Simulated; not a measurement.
## CaO (Lime, Fm-3m): stress along the axis against strain, fitted and tested on a withheld row

System: CaO (Lime, Fm-3m), 1 O and 1 Ca in the cell. From the study “CaO (Lime, Fm-3m) under uniaxial strain along [110]”.

Method: DFT LDA, scalar-relativistic, plane waves, PAW; PAW set soft_1. Settings shared by all rows: cutoff 420 eV, 8×8×8 k-mesh. The PAW files were made for PBE; the program adapts parts of them to the functional of the run, but their partial waves stay those of PBE, an approximation that was not tested in this session. Only the zone centre was solved, so an instability at another wavevector cannot show here.

Stress is positive in compression; energies are extrapolated to zero smearing, and E0 is that at rest; the edges not held and the atoms are relaxed in each cell.

The table, with one value held back:

```csv
strain (%),stress along the axis (GPa)
-4,8.87
-3,?
-2,4.29
-1,2.11
0,0.00
1,-2.04
2,-4.00
3,-5.88
4,-7.68
```

Q: Choose a law, fit it, and give the withheld stress along the axis (strain = -3 %).

**Law.** Hooke's law makes the stress proportional to the strain at first, and higher-order elasticity bends the line, so a cubic is fitted; stress is positive in compression. In symbols, σ = c0 + c1 x + c2 x² + c3 x³, x in %, with stress along the axis in GPa.

**Fit.** Least squares on 8 rows gives c0 = -0.002447, c1 = -2.0742, c2 = 0.037313 and c3 = 3.4290e-4.

```csv
strain (%),computed,fit,computed − fit
-4,8.87,8.869,0.001
-2,4.29,4.292,-0.002
-1,2.11,2.109,0.001
0,0.00,-0.002,0.002
1,-2.04,-2.039,-0.001
2,-4.00,-3.999,-0.001
3,-5.88,-5.880,0.000
4,-7.68,-7.680,0.000
```

The slope at zero strain gives a Young’s modulus of −100 c1 = 207 GPa along [110].

**Prediction.** At strain = -3 % the law predicts 6.547 GPa. The computed value is 6.55 GPa, within one unit of its last digit of the prediction. The row lies between fitted rows, so this is an interpolation. The miss is of the size of the rounding of the printed values.

Measured cost of this study's runs, whether or not they are used above (LDA, CaO, 2 atoms, k-mesh 8×8×8, cutoff 420 eV), all on 4 threads of Intel Xeon at 2.50GHz (Skylake/Cascade Lake), shared host:

| run | runs | wall time |
| --- | --- | --- |
| cell relaxation | 10 | 3.1 to 24 s each |
| DFPT phonons | 9 | 17 to 25 s each |

[Logs are printed without paths, hosts, clocks, repeated set-up lines and the standing remarks that a program may print on its own settings, such as how far it seeks lower states.]

[Hosts, paths, dates, database ids (printed as entryN), source tags and the programs' standing remarks are cut or masked in the printed files.]
